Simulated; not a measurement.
# MgO (Fm-3m): Zn_Mg, q = 0, part 2 of 2

One charge state (0) of a substitutional impurity in MgO (Fm-3m), run in a cell of 54 host atoms with 1 Mg taken out and 1 Zn put in.

Plane-wave PAW DFT, r2SCAN; relaxation and single points of a defect supercell.

So far: Set-up; Relaxation, r2SCAN.

## Step 3: Single point

Level of this step: plane-wave PAW DFT, r2SCAN; single point of a neutral defect supercell on the structure relaxed with r2SCAN; PAW set soft_1.

The relaxed structure is kept and the sampling changed to a 2×2×2 shifted mesh. This run also reports how far each state near the gap is spread.

The sampling is now a 2×2×2 shifted mesh.

File q0.point/input.yaml:

```yaml
crystal:
  checkpoint: "../q0.relax.run"
  host: checkpoint
basis:
  ecutwfc: 500
  xc_grid: 2
hamiltonian:
  xc: r2scan
  pseudopotentials: { kind: paw, paw: { folder: soft_1 } }
kpoints:
  mp_grid: { grid: [2, 2, 2], shift: [0.5, 0.5, 0.5] }
scf:
  occupations: { method: fermi_dirac, width: 0.01 }
  max_iter: 100
output:
  forces: true
  eigenvalues: true
  charged_corrections:
    epsilon: 3.24
    static_epsilon: 10.37
    defect_position: [0.666667, 0.666667, 0.333333]
  eigenstates: { localisation: true }
  populations: true
  band_densities: [{ bands: [v1, v1] }, { bands: [c1, c1] }]
  write_density: true
  write_potential: true
  volumetric_format: npy
  elf: true
checkpoint:
  read: "../q0.relax.run"
  write: "../q0.point.run"
  compress: false
  write_wavefunctions: false
  write_every: 100000
```

The run is started by

```bash
$ dft run input.yaml --threads 4 --pin off --max-ram 7536MiB --backend cpu --events-out ev --progress --plain --runs-dir out
```

Numbers of over 12 decimals in the logs are rounded to 6 here.

Log:

```text
[...]
crystal.checkpoint: the structure is that of <dir>, a `relax` run, at its step 6: its result, under r2scan at a charge of 0 e; 54 atoms read, 0 with a starting moment; crystal.structure_sha256 for this input is
[...]
Crystal: 54 atoms, lattice volume = 502.776 Å³
Basis set: ecut = 500 eV, 12675 PW (Γ), exchange–correlation on 144×144×144 points (8 copies of the dense FFT grid, shifted against one another)
Bands: 271, of which v1, the nominal top of the filled ones, is band 217 counted from 1 (216 counted from 0)
Symmetry: 1 space group operations
[...]
k-points: 4 of 8 (time reversal used)
[...]
SCF iter   7: F=-68851.142181 eV  HF=-68851.142181 eV  |F-HF|=3.71e-9  |Δ(HF+E_count)|=   8.43e-9  Δρ=1.76e-6  dr2=8.74e-9  dr2_τ=8.51e-10  ethr=2.30e-11  ⟨swp⟩=10.0  Hψ=6237  notcnv=0
SCF 1 converged in 7 iterations: F = -68851.142181 eV  dr2 = 8.74e-9
[...]
SCF converged after 7 iterations
Free energy (F): -68851.142181 eV
[...]
Internal energy: -68851.142181 eV  (E = F + TS)
E sigma→0 (E₀):  -68851.142181 eV
Fermi energy:    10.749065 eV
[...]
--- Forces (eV/Å), atoms counted from 1 ---
  atom   1  Mg     0.00380507     0.00526442     0.00729424
  atom   2  O     -0.00389368    -0.00363823     0.00266411
  [... 18 atoms left out ...]
  atom  21  Mg    -0.00370361     0.00499491     0.00165018
  [... 6 atoms left out ...]
  atom  28  O      0.01880003     0.01865541     0.00626364
  [... 3 atoms left out ...]
  atom  32  O      0.01871471     0.00831279     0.01718886
  atom  33  Mg    -0.00386035    -0.00145829    -0.00177680
  atom  34  O     -0.00761325    -0.01739722    -0.01979138
  atom  35  Mg    -0.00364584     0.00200555     0.00495852
  [... 8 atoms left out ...]
  atom  44  O      0.00430023     0.02036756     0.01956360
  [... 1 atom left out ...]
  atom  46  O     -0.01952604    -0.00336099    -0.01749862
  [... 3 atoms left out ...]
  atom  50  O     -0.01989679    -0.01677561    -0.00446296
  atom  51  Zn     0.00018493    -0.00207646     0.00145928
  [... 3 atoms left out ...]
  max |Σ_I F_I| component: 4.30e-2 eV/Å
--- Band table (eV) ---
[...]
[... further k-points left out ...]
--- Löwdin populations: 54 sites ---
  site symbol       q [e]
     0     Mg      8.4358
     1      O      7.4254
  [... 18 atoms left out ...]
    20     Mg      8.4364
  [... 6 atoms left out ...]
    27      O      7.4072
  [... 3 atoms left out ...]
    31      O      7.4073
    32     Mg      8.4362
    33      O      7.4072
    34     Mg      8.4364
  [... 8 atoms left out ...]
    43      O      7.4072
  [... 1 atom left out ...]
    45      O      7.4073
  [... 3 atoms left out ...]
    49      O      7.4073
    50     Zn     10.5428
  [... 3 atoms left out ...]
  spilling = 0.008609 (of n_electrons = 434.000000)
--- Band densities, each state counted as filled ---
  window                                       electrons  max residual (eV)  cut levels
  bands: [v1, v1]                               2.000000             1.7e-9           1
  bands: [c1, c1]                               2.000000             3.1e-4           0
```

Wall time 62 s (4 threads of Intel Xeon Platinum 8259CL at 2.50GHz (Skylake/Cascade Lake), shared host); peak memory 3.4 GiB; 3.7 min of CPU time.

Reading the cycles: dr2 is the Hartree energy of the density residual (eV), the measure of convergence; HF is the Harris–Foulkes estimate of the energy, which meets the free energy F at convergence.

Under r2SCAN at a 2×2×2 shifted mesh the largest force component on this structure is 0.02 eV/Å.

From eigenstates.tsv, first k-point; energies on the run's zero. The participation number counts the atoms that a state is spread over, of 54; bands count from 0.

| spin | band | energy (eV) | occupation | participation | largest share on | share |
| --- | --- | --- | --- | --- | --- | --- |
| both | 211 | 7.369 | 2.00 | 29.1 | O30 | 0.05 |
| both | 212 | 7.369 | 2.00 | 29.1 | O8 | 0.05 |
| both | 213 | 7.662 | 2.00 | 30.7 | O46 | 0.05 |
| both | 214 | 7.662 | 2.00 | 30.7 | O34 | 0.04 |
| both | 215 | 7.841 | 2.00 | 9.9 | O32 | 0.18 |
| both | 216 | 7.841 | 2.00 | 9.8 | O28 | 0.16 |
| both | 217 | 13.631 | 0.00 | 41.9 | Zn51 | 0.08 |
| both | 218 | 15.420 | 0.00 | 22.4 | Zn51 | 0.16 |
| both | 219 | 16.070 | 0.00 | 39.3 | Zn51 | 0.08 |
| both | 220 | 16.467 | 0.00 | 45.6 | Zn51 | 0.04 |
| both | 221 | 16.467 | 0.00 | 45.6 | Zn51 | 0.04 |

Under r2SCAN at the first k-point of a 2×2×2 shifted mesh, the highest filled state is spread over 10 of 54 atoms, and the lowest empty one, 5.79 eV above it, is spread over 42 of 54 atoms.

Valence electrons by atom (Löwdin), nearest atoms first, with the excess over far atoms of the same element, which can also hold differences between inequivalent host sites (the log counts sites from 0):

```csv
atom,distance from the centre (Å),electrons,excess
Zn51,0.01,10.543,-
O32,2.12,7.407,-0.018
O34,2.12,7.407,-0.018
O28,2.13,7.407,-0.018
O50,2.13,7.407,-0.018
O44,2.13,7.407,-0.018
O46,2.13,7.407,-0.018
Mg21,2.97,8.436,0.000
```

Smooth density of the highest filled band in the ac plane at fractional y = 0.667, through the centre, with atoms of Mg and Zn within 0.45 Å of it.

Ten steps, logarithmic in the rise over the least value, from '_' (0.0 Å⁻³) to '@' (1.1 Å⁻³), each cell a mean:
```
__________________________________________________
__________________________________________________
__________________________________________________
__________________________________________________
__________________________________________________
__________________________________________________
__________________________________________________
__________________________________________________
__________________________________________________
__________________________________________________
__________________________________________________
__________________________________________________
__________________________________________________
______________________________....________________
____________________________..++##++______________
______________________________**@@@@==____________
______________________________::##@@**..__________
________________________________::==--____________
__________________________________________________
__________________________________________________
__________________________________________________
__________________________________________________
__________________________________________________
__________________________________________________
```
Columns run along a (8.9 Å), rows up along c (8.9 Å). Atoms in or near the plane, at fractional coordinates: Mg at (0.00, 0.00), Mg at (0.00, 0.33), Mg at (0.00, 0.67), Mg at (0.33, 0.00), Mg at (0.33, 0.33), Mg at (0.33, 0.67), Mg at (0.67, 0.00), Zn at (0.67, 0.33), Mg at (0.67, 0.67).

Smooth density of the lowest empty band in the ac plane at fractional y = 0.667, through the centre, with atoms of Mg and Zn within 0.45 Å of it.

Ten steps, logarithmic in the rise over the least value, from '_' (0.11 × 1e-2 Å⁻³) to '@' (8.21 × 1e-2 Å⁻³), each cell a mean:
```
::____........__..____............::..::::::::::..
______....__....______............____..::::..::..
..........____........::....__........::::........
............__..........::..............::::......
....____................::::::..............::....
....____......__........::::::..................__
____........____....::::::::..__..__..........____
::__........__..::....::::::::..::::..::::::..__..
..____............__..::--::--::......::::::::..__
____........::::....::----------::::..::::::..::..
......::......::::::--============--------::....::
::......::::::::::----==++******++++==----::::::::
::........::::::::----==++########**++--------::::
..........::....::----==**##%%%%%%%%##++------::..
............__....::--==**##%%######%%##++==--....
::__........__..::..::==++##%%##@@@@##%%**++--::..
::..__........__::....--==**##%%%%%%##%%##++==--..
....................::----==**%%%%####%%##++==--::
::::::::........::::::------==**##%%%%%%##++==----
::::::::::......::::::::------==++**####**++==--::
::::....::::....::::::::::------==++++++++====----
::::......::......::::..::::::::----------==----::
....::......________..::::::::....::----------..__
::..........____::__..::::::::..::::..::::::::....
```
Columns run along a (8.9 Å), rows up along c (8.9 Å). Atoms in or near the plane, at fractional coordinates: Mg at (0.00, 0.00), Mg at (0.00, 0.33), Mg at (0.00, 0.67), Mg at (0.33, 0.00), Mg at (0.33, 0.33), Mg at (0.33, 0.67), Mg at (0.67, 0.00), Zn at (0.67, 0.33), Mg at (0.67, 0.67).

Electrostatic potential energy in the ac plane at fractional y = 0.667, through the centre, with atoms of Mg and Zn within 0.45 Å of it. With pseudopotentials it is smooth inside the atoms' cores, unlike the true potential.

Values in eV, 13 rows by 16 columns, each cell a mean:
```
-53 -20   8  10  -4 -47 -38   3  11   4 -34 -50  -6  10   8 -18
  4   4   9  11  11   6   3   8  11  11   8   3   6  10  11  10
  9  11  11   8   4   7  11  11   9   5   5  10  11  10   7   4
-32   4  11   4 -34 -44  -4  10   8 -17 -50 -18   8  10  -4 -46
-68 -21   8   9 -19 -65 -42   4  10  -4 -55 -60  -5  10   5 -38
 -8  -3   8  11   9  -3  -8   6  11  11   2 -10   2  10  11   7
 10  10  11  10   9  10  10  11  10   9   9  10  10  10   9   9
-11   9  11   5 -20 -21   5  11   8 -16 -27  -5  10  10  -1 -27
-67 -14   9   7 -33 -72 -34   7   9 -17 -58 -48  -4  10   0 -54
-30 -13   8  11   5 -23 -24   4  11   8 -15 -31  -8  10  10  -2
  9   8  10  11  10   9   8   9  11  11  10   8   9  11  11  10
  3  11  11   6  -5  -2   9  11   9  -1  -6   7  11  10   3  -8
-54  -4  10   5 -40 -64 -19   9   9 -19 -66 -38   5  10  -3 -58
```
Columns run along a (8.9 Å; values clipped at the 3rd and 97th percentile), rows up along c (8.9 Å). Atoms in or near the plane, at fractional coordinates: Mg at (0.00, 0.00), Mg at (0.00, 0.33), Mg at (0.00, 0.67), Mg at (0.33, 0.00), Mg at (0.33, 0.33), Mg at (0.33, 0.67), Mg at (0.67, 0.00), Zn at (0.67, 0.33), Mg at (0.67, 0.67).

From the caveats of place-levels on the r2SCAN run of this state at a 2×2×2 shifted mesh, each cut to its opening words:

- charge 0: its alignment with the host at atomic sites is doubtful: the cell is too small to show whether the defect's potential has decayed: take a larger one

## Step 4: Results

```
charge                                                                 : 0
total moment                                                           : none, the run has no spin polarisation
energy gained in the first finished relaxation of this state as set up : 0.81 eV, from the randomly displaced start
largest displacement from the ideal sites                              : 0.02 Å
neighbours of Zn51                                                     : O 2.13, O 2.13, O 2.13, O 2.13, O 2.13, O 2.13 Å
move of Zn51 off its site                                              : 0.00 Å
highest filled state at the first k-point                              : spread over 10 of 54 atoms
lowest empty state at the first k-point                                : 5.79 eV above it, spread over 42 of 54 atoms
```

In words: At charge 0 the cell relaxes by 0.81 eV from its start (a figure that depends in part on that start) in its first finished relaxation; after the last one (r2SCAN) atoms stand up to 0.02 Å from the ideal sites; at the first k-point the highest filled state is spread over 10 of 54 atoms and the lowest empty one lies 5.79 eV above it. place-levels (r2SCAN) holds charge 0 at 0 μB, and puts (+1/0) at 0.00 eV (with band filling) and (0/−1) at 5.75 eV (with band filling) above the valence top, with a gap of 5.68 eV. The energy fell by 0.811 eV from the randomly displaced start; against the sites as typed, O32 ends farthest off, by 0.02 Å, once the mean shift is taken out. Limits: the images are only 8.9 Å apart; r2SCAN makes the gap too small and tends to spread out bound carriers.

[Logs are printed without paths, hosts, clocks, repeated set-up lines and the standing remarks that a program may print on its own settings, such as how far it seeks lower states.]

[Hosts, paths, dates, database ids (printed as entryN), source tags and the programs' standing remarks are cut or masked in the printed files.]

[A defect's name tells the site on which it was built; relaxed atoms can leave that site.]

[For some hosts the program warned that the k-mesh of the response run may be too coarse for force constants and the static dielectric constant; such warnings are not shown here.]
